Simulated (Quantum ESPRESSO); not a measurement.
# Magnetic state of GdTlTe2 from several starts, part 2 of 2

Aim: find out which collinear order of GdTlTe2 costs least.

Quantum ESPRESSO 7.5; PBE with U = 6 eV on Gd f (atomic projectors); plane waves with SSSP 1.3 efficiency PBE potentials, no spin-orbit coupling.

So far, absolute magnetization (μB): step 2 (run 1 (ferro +)) 7.30.

**3. Start 2: antiferro q=(0,0,1/2) +−**

This order needs a doubled cell of 8 atoms. The wavevector q is in fractions of the reciprocal vectors of the crystal's primitive cell, as the cells of these inputs are built from it; moments change sign between cells as cos(2π q·R).

Contents of pw.in:

```
&CONTROL
  calculation = 'scf'
  prefix = 'pwscf'
  outdir = './tmp'
  pseudo_dir = './pseudo'
  disk_io = 'nowf'
/
&SYSTEM
  ibrav = 0
  nat = 8
  ntyp = 4
  ecutwfc = 50
  ecutrho = 400
  nbnd = 56
  occupations = 'smearing'
  smearing = 'fd'
  degauss = 0.00734986
  nspin = 2
  starting_magnetization(1) = 0.3889
  starting_magnetization(2) = -0.3889
  starting_magnetization(3) = 0
  starting_magnetization(4) = 0
/
&ELECTRONS
  conv_thr = 1.6d-08
  electron_maxstep = 150
  mixing_beta = 0.3
/
ATOMIC_SPECIES
Gd1   157.2500 Gd.paw.z_18.atompaw.wentzcovitch.v1.2.upf
Gd2   157.2500 Gd.paw.z_18.atompaw.wentzcovitch.v1.2.upf
Tl    204.3800 Tl_pbe_v1.2.uspp.F.UPF
Te    127.6000 Te_pbe_v1.uspp.F.UPF
CELL_PARAMETERS angstrom
   2.2461994078    1.2968438328    8.1286502263
  -2.2461994078    1.2968438328    8.1286502263
   0.0000000000   -5.1873753310   16.2573004526
ATOMIC_POSITIONS crystal
Gd1     0.0000000000    0.0000000000    0.0000000000
Gd2     0.0000000000    0.0000000000    0.5000000000
Tl      0.5000000000    0.5000000000    0.2500000000
Tl      0.5000000000    0.5000000000    0.7500000000
Te      0.7384081000    0.7384081000    0.3692040500
Te      0.7384081000    0.7384081000    0.8692040500
Te      0.2615919000    0.2615919000    0.1307959500
Te      0.2615919000    0.2615919000    0.6307959500
K_POINTS automatic
6 6 3 0 0 0
HUBBARD {atomic}
U Gd1-4f 6.0000
U Gd2-4f 6.0000
```

Launch:

```
> OMP_NUM_THREADS=1 mpirun -n 4 pw.x -nk 4 -in pw.in > pw.out
```

Log:

```text
[banner, memory and clock lines left out]
Program PWSCF v.7.5 starts

     file Gd.paw.z_18.atompaw.wentzcovitch.v1.2.upf: wavefunction(s)  6S 0P 5D 0D 4F 0F renormalized
     file Gd.paw.z_18.atompaw.wentzcovitch.v1.2.upf: wavefunction(s)  6S 0P 5D 0D 4F 0F renormalized
     Message from routine setup:
     using ibrav=0 with symmetry is DISCOURAGED, use correct ibrav instead

     bravais-lattice index     =            0
     lattice parameter (alat)  =      16.1239  a.u.
     unit-cell volume          =    1917.4863 (a.u.)^3
     number of atoms/cell      =            8
     number of atomic types    =            4
     number of electrons       =        86.00
     number of Kohn-Sham states=           56
     kinetic-energy cutoff     =      50.0000  Ry
     charge density cutoff     =     400.0000  Ry
     scf convergence threshold =      1.6E-08
     mixing beta               =       0.3000
     number of iterations used =            8  plain     mixing
     Exchange-correlation= SLA  PW   PBE  PBE
                           (   1   4   3   4   0   0   0)
     Hubbard projectors: atomic
     Hubbard parameters of DFT+U (Dudarev formulation) in eV:
     U(Gd1-4f) =  6.0000
     U(Gd2-4f) =  6.0000

     Internal variables: lda_plus_u =T, lda_plus_u_kind = 0

     Internal variables: orbital_resolved =F, hub_pot_fix =F, apply_U = F

     celldm(1)=  16.123935  celldm(2)=   0.000000  celldm(3)=   0.000000
     celldm(4)=   0.000000  celldm(5)=   0.000000  celldm(6)=   0.000000

     crystal axes: (cart. coord. in units of alat)
               a(1) = (   0.263255   0.151990   0.952678 )
               a(2) = (  -0.263255   0.151990   0.952678 )
               a(3) = (   0.000000  -0.607961   1.905357 )

     reciprocal axes: (cart. coord. in units 2 pi/alat)
               b(1) = (  1.899301  1.096562  0.349891 )
               b(2) = ( -1.899301  1.096562  0.349891 )
               b(3) = ( -0.000000 -1.096562  0.174945 )

     PseudoPot. # 1 for Gd read from file:
     Gd.paw.z_18.atompaw.wentzcovitch.v1.2.upf
     Pseudo is Projector augmented-wave + core cor, Zval = 18.0

     PseudoPot. # 2 for Gd read from file:
     Gd.paw.z_18.atompaw.wentzcovitch.v1.2.upf
     Pseudo is Projector augmented-wave + core cor, Zval = 18.0

     PseudoPot. # 3 for Tl read from file:
     Tl_pbe_v1.2.uspp.F.UPF
     Pseudo is Ultrasoft + core correction, Zval = 13.0

     PseudoPot. # 4 for Te read from file:
     Te_pbe_v1.uspp.F.UPF
     Pseudo is Ultrasoft + core correction, Zval =  6.0

     atomic species   valence    mass     pseudopotential
     Gd1              18.00   157.25000     Gd( 1.00)
     Gd2              18.00   157.25000     Gd( 1.00)
     Tl               13.00   204.38000     Tl( 1.00)
     Te                6.00   127.60000     Te( 1.00)

     Starting magnetic structure
     atomic species   magnetization
     Gd1             0.389
     Gd2            -0.389
     Tl              0.000
     Te              0.000

      4 Sym. Ops., with inversion, found

   Cartesian axes

     site n.     atom                  positions (alat units)
         1        Gd1    tau(   1) = (   0.0000000   0.0000000   0.0000000  )
         2        Gd2    tau(   2) = (   0.0000000  -0.3039804   0.9526783  )
         3        Tl     tau(   3) = (   0.0000000   0.0000000   1.4290175  )
         4        Tl     tau(   4) = (   0.0000000  -0.3039804   2.3816958  )
         5        Te     tau(   5) = (  -0.0000000   0.0000000   2.1103961  )
         6        Te     tau(   6) = (  -0.0000000  -0.3039804   3.0630744  )
         7        Te     tau(   7) = (   0.0000000   0.0000000   0.7476388  )
         8        Te     tau(   8) = (   0.0000000  -0.3039804   1.7003171  )

     number of k points=    34  Fermi-Dirac smearing, width (Ry)=  0.0073
                       cart. coord. in units 2pi/alat
        k(    1) = (   0.0000000   0.0000000   0.0000000), wk =   0.0092593
        k(    2) = (  -0.0000000  -0.3655207   0.0583151), wk =   0.0185185
        k(    3) = (  -0.3165502   0.1827603   0.0583151), wk =   0.0370370
        k(    4) = (  -0.3165502  -0.1827603   0.1166303), wk =   0.0370370
        k(    5) = (  -0.3165502   0.5482810  -0.0000000), wk =   0.0370370
        [... 29 further k-points ...]

     Dense  grid:   258807 G-vectors     FFT dimensions: ( 108, 108, 216)

     Smooth grid:    91609 G-vectors     FFT dimensions: (  75,  75, 150)

     Generating pointlists ...
     new r_m :   0.1513 (alat units)  2.4388 (a.u.) for type    1
     new r_m :   0.1513 (alat units)  2.4388 (a.u.) for type    2
     new r_m :   0.1681 (alat units)  2.7099 (a.u.) for type    3
     new r_m :   0.1513 (alat units)  2.4388 (a.u.) for type    4

     Initial potential from superposition of free atoms

     starting charge      85.9791, renormalised to      86.0000

     negative rho (up, down):  5.058E-02 5.058E-02

     STARTING HUBBARD OCCUPATIONS:

     =================== HUBBARD OCCUPATIONS ===================
     ------------------------ ATOM    1 ------------------------
     Tr[ns(  1)] (up, down, total) =   7.00000  0.00000  7.00000
     Atomic magnetic moment for atom   1 =   7.00000
     [... lines left out ...]
     ------------------------ ATOM    2 ------------------------
     Tr[ns(  2)] (up, down, total) =   0.00000  7.00000  7.00000
     Atomic magnetic moment for atom   2 =  -7.00000
     [... lines left out ...]
     Number of occupied Hubbard levels =   14.0000

     Atomic wfc used for Hubbard projectors are NOT orthogonalized

     Starting wfcs are   98 randomized atomic wfcs
     Checking if some PAW data can be deallocated...

     Self-consistent Calculation

     iteration #  1     ecut=    50.00 Ry     beta= 0.30
     Davidson diagonalization with overlap
     ethr =  1.00E-02,  avg # of iterations =  2.0

     =================== HUBBARD OCCUPATIONS ===================
     ------------------------ ATOM    1 ------------------------
     Tr[ns(  1)] (up, down, total) =   7.01128  0.04306  7.05434
     Atomic magnetic moment for atom   1 =   6.96822
     [... lines left out ...]
     ------------------------ ATOM    2 ------------------------
     Tr[ns(  2)] (up, down, total) =   0.03819  7.01117  7.04936
     Atomic magnetic moment for atom   2 =  -6.97298
     [... lines left out ...]
     Number of occupied Hubbard levels =   14.1037

     Threshold (ethr) on eigenvalues was too large:
     Diagonalizing with lowered threshold

     Davidson diagonalization with overlap
     ethr =  7.86E-04,  avg # of iterations =  2.4

     negative rho (up, down):  5.047E-02 5.047E-02

     total energy              =   -1764.24634303 Ry
     estimated scf accuracy    <       0.68230760 Ry

     total magnetization       =     0.00 Bohr mag/cell
     absolute magnetization    =    15.11 Bohr mag/cell

     iteration #  2     ecut=    50.00 Ry     beta= 0.30
     Davidson diagonalization with overlap
     ethr =  7.93E-04,  avg # of iterations =  2.0

     negative rho (up, down):  5.037E-02 5.037E-02

     total energy              =   -1764.46945577 Ry
     estimated scf accuracy    <       0.28031332 Ry

     total magnetization       =    -0.00 Bohr mag/cell
     absolute magnetization    =    15.03 Bohr mag/cell

     [... further iterations left out ...]

     iteration # 13     ecut=    50.00 Ry     beta= 0.30
     Davidson diagonalization with overlap
     ethr =  1.04E-10,  avg # of iterations =  6.2

     negative rho (up, down):  5.014E-02 5.014E-02

     total energy              =   -1764.53272254 Ry
     estimated scf accuracy    <       0.00000002 Ry

     total magnetization       =     0.00 Bohr mag/cell
     absolute magnetization    =    14.51 Bohr mag/cell

     iteration # 14     ecut=    50.00 Ry     beta= 0.30
     Davidson diagonalization with overlap
     ethr =  2.80E-11,  avg # of iterations =  5.2

     negative rho (up, down):  5.014E-02 5.014E-02

     Magnetic moment per site  (integrated on atomic sphere of radius R)
     atom   1 (R=0.151)  charge= 15.6427  magn=  7.0705
     atom   2 (R=0.151)  charge= 15.6427  magn= -7.0705
     atom   3 (R=0.168)  charge= 11.7180  magn= -0.0000
     atom   4 (R=0.168)  charge= 11.7180  magn= -0.0000
     atom   5 (R=0.151)  charge=  4.2975  magn=  0.0144
     atom   6 (R=0.151)  charge=  4.2975  magn= -0.0144
     atom   7 (R=0.151)  charge=  4.2975  magn= -0.0144
     atom   8 (R=0.151)  charge=  4.2975  magn=  0.0144

     End of self-consistent calculation

     =================== HUBBARD OCCUPATIONS ===================
     ------------------------ ATOM    1 ------------------------
     Tr[ns(  1)] (up, down, total) =   7.01123  0.03196  7.04319
     Atomic magnetic moment for atom   1 =   6.97927
     [... lines left out ...]
     ------------------------ ATOM    2 ------------------------
     Tr[ns(  2)] (up, down, total) =   0.03196  7.01123  7.04319
     Atomic magnetic moment for atom   2 =  -6.97927
     [... lines left out ...]
     Number of occupied Hubbard levels =   14.0864

     [... lines left out ...]
     the Fermi energy is     7.7678 ev

!    total energy              =   -1764.53272266 Ry
     estimated scf accuracy    <          4.8E-09 Ry
     smearing contrib. (-TS)   =      -0.00028063 Ry
     internal energy E=F+TS    =   -1764.53244203 Ry

     The total energy is F=E-TS. E is the sum of the following terms:
     one-electron contribution =    -367.80407349 Ry
     hartree contribution      =     232.04218629 Ry
     xc contribution           =    -229.19469995 Ry
     ewald contribution        =    -468.47923585 Ry
     Hubbard energy            =       0.00903599 Ry
     one-center paw contrib.   =    -931.10565501 Ry

     total magnetization       =     0.00 Bohr mag/cell
     absolute magnetization    =    14.51 Bohr mag/cell

     convergence has been achieved in  14 iterations
```

Run time: 8.1 min. Hardware: 4 MPI ranks of AMD EPYC 9R45, shared host; peak memory 4.7 GiB; 32 min of CPU time.

Spin moment in the atom's sphere by atom:

```
atom  spin moment in the atom's sphere (μB)
 Gd1                                   7.07
 Gd2                                  -7.07
 Tl3                                   0.00
 Tl4                                   0.00
 Te5                                   0.01
 Te6                                  -0.01
 Te7                                  -0.01
 Te8                                   0.01
```

Numbers from this step:

```yaml
smearing_term_ts: 0.003818 eV
magnetization: 0 μB
absolute_magnetization: 14.51 μB
final_state: antiferromagnetic
```

**4. Run 3 (no spin polarisation)**

Contents of pw.in:

```
&CONTROL
  calculation = 'scf'
  prefix = 'pwscf'
  outdir = './tmp'
  pseudo_dir = './pseudo'
  disk_io = 'nowf'
/
&SYSTEM
  ibrav = 0
  nat = 4
  ntyp = 3
  ecutwfc = 50
  ecutrho = 400
  nbnd = 30
  occupations = 'smearing'
  smearing = 'fd'
  degauss = 0.00734986
/
&ELECTRONS
  conv_thr = 8d-09
  electron_maxstep = 150
  mixing_beta = 0.3
/
ATOMIC_SPECIES
Gd    157.2500 Gd.paw.z_18.atompaw.wentzcovitch.v1.2.upf
Tl    204.3800 Tl_pbe_v1.2.uspp.F.UPF
Te    127.6000 Te_pbe_v1.uspp.F.UPF
CELL_PARAMETERS angstrom
   2.2461994078    1.2968438328    8.1286502263
  -2.2461994078    1.2968438328    8.1286502263
   0.0000000000   -2.5936876655    8.1286502263
ATOMIC_POSITIONS crystal
Gd      0.0000000000    0.0000000000    0.0000000000
Tl      0.5000000000    0.5000000000    0.5000000000
Te      0.7384081000    0.7384081000    0.7384081000
Te      0.2615919000    0.2615919000    0.2615919000
K_POINTS automatic
6 6 6 0 0 0
HUBBARD {atomic}
U Gd-4f 6.0000
```

Log:

```text
     [... lines left out ...]
Program PWSCF v.7.5 starts
     [... lines left out ...]
     number of atoms/cell      =            4
     [... lines left out ...]
     number of electrons       =        43.00
     number of Kohn-Sham states=           30
     kinetic-energy cutoff     =      50.0000  Ry
     charge density cutoff     =     400.0000  Ry
     scf convergence threshold =      8.0E-09
     [... lines left out ...]
     12 Sym. Ops., with inversion, found
     [... lines left out ...]
     number of k points=    32  Fermi-Dirac smearing, width (Ry)=  0.0073
     [... lines left out ...]
     iteration #112     ecut=    50.00 Ry     beta= 0.30
     [... lines left out ...]
     Tr[ns(  1)] =   7.49839
     [... lines left out ...]
     the Fermi energy is     6.5096 ev
!    total energy              =    -881.50879545 Ry
     estimated scf accuracy    <          6.4E-09 Ry
     smearing contrib. (-TS)   =      -0.01281319 Ry
     [... lines left out ...]
     convergence has been achieved in 112 iterations
```

Wall time 5.5 min (4 MPI ranks); peak memory 2 GiB; 22 min of CPU time.

Numbers from this step:

| Quantity | Value |
| --- | --- |
| smearing term TS | 0.1743 eV |
| final state | non-magnetic (no spin polarisation) |

**5. What a mistake does**

As a test, an input with a fault in it is run.

Changes to pw.in since step 4:

```diff
@@ -13,6 +13,9 @@
   ecutrho = 400
-  nbnd = 30
+  nbnd = 34
   occupations = 'smearing'
   smearing = 'fd'
-  degauss = 0.00734986
+  nspin = 2
+  starting_magnetization(1) = 0.3889
+  starting_magnetization(2) = 0
+  starting_magnetization(3) = 0
 /
@@ -20,3 +23,3 @@
   conv_thr = 8d-09
-  electron_maxstep = 150
+  electron_maxstep = 75
   mixing_beta = 0.3
```

Log:

```text
     [... lines left out ...]
Program PWSCF v.7.5 starts
     Error in routine  set_occupations (1):
      smearing requires a value for gaussian broadening (degauss)
 %%%%%%%%%%%%%%%%%%%%%%%%%%%%%%%%%%%%%%%%%%%%%%%%%%%%%%%%%%%%%%%%%%%%%%%%%%%%%%
     stopping ...
```

Elapsed: 0.6 s, on 4 MPI ranks; peak memory 0.05 GiB.

The input was rejected at the start.

The program's message: “set_occupations (1): smearing requires a value for gaussian broadening (degauss)”

The fault put into the input: smearing without a width.

**6. The states side by side**

An order is kept where moments of 0.15 μB or more survive with the typed signs; meshes match where a doubled cell samples the same k points as the first cell.

Orders:

```
                   start        final state  typed order kept  energy over the lowest (meV a seeded atom)  largest site moment (μB)  net moment (μB a cell of the first run)  mesh matched  CPU time (s)
                 ferro +      ferromagnetic               yes                                       2.212                     7.061                                    7.002           yes         425.6
antiferro q=(0,0,1/2) +-  antiferromagnetic               yes                                           0                     7.071                                        0           yes          1931
    no spin polarisation       non-magnetic                 -                                       10307                         0                                        0           yes          1328
```

**7. Occupations of the corrected shells in the lowest state**

Occupations of the Hubbard shells:

```
block  type  shell  spin  electrons                         occupation numbers
    1   Gd1     4f    up      7.011  1.002 1.002 1.002 1.002 1.002 1.002 1.002
    1   Gd1     4f  down      0.032  0.000 0.002 0.002 0.003 0.008 0.008 0.010
    2   Gd2     4f    up      0.032  0.000 0.002 0.002 0.003 0.008 0.008 0.010
    2   Gd2     4f  down      7.011  1.002 1.002 1.002 1.002 1.002 1.002 1.002
```

**8. Summary of results**

* lowest state found: antiferromagnetic (from antiferro q=(0,0,1/2) +-)
* largest site moment: 7.07 μB
* next state with moments: ferromagnetic, 2.21 meV a seeded atom higher
* state without moments (under the same U): 10307 meV a seeded atom higher

**Reading.** The two lowest states lie so close that the mesh, the smearing, the functional or spin–orbit coupling could swap them. Under a U the spinless run pays the Hubbard penalty of a partly filled shell, so its energy overstates what forming the moments gains. Only these 3 starts were compared; other wavevectors, canted and longer-period orders were not. The 4f shell is half filled, so the spin-only picture is fair. Energies are free energies at an electronic temperature of 1160 K, which lowers moments and differences where the moments are itinerant.

[Logs and program files are shortened in this print: banners, set-up blocks, solver, clock and traceback lines can be left out without a mark of their own.]

[Logs are printed without paths, hosts, clocks, repeated set-up lines and the standing remarks that a program may print on its own settings, such as how far it seeks lower states.]

[Hosts, paths, dates, database ids (printed as entryN), source tags and the programs' standing remarks are cut or masked in the printed files.]

[Where a cell is said to come from a database of computed structures, the database is the Materials Project.]
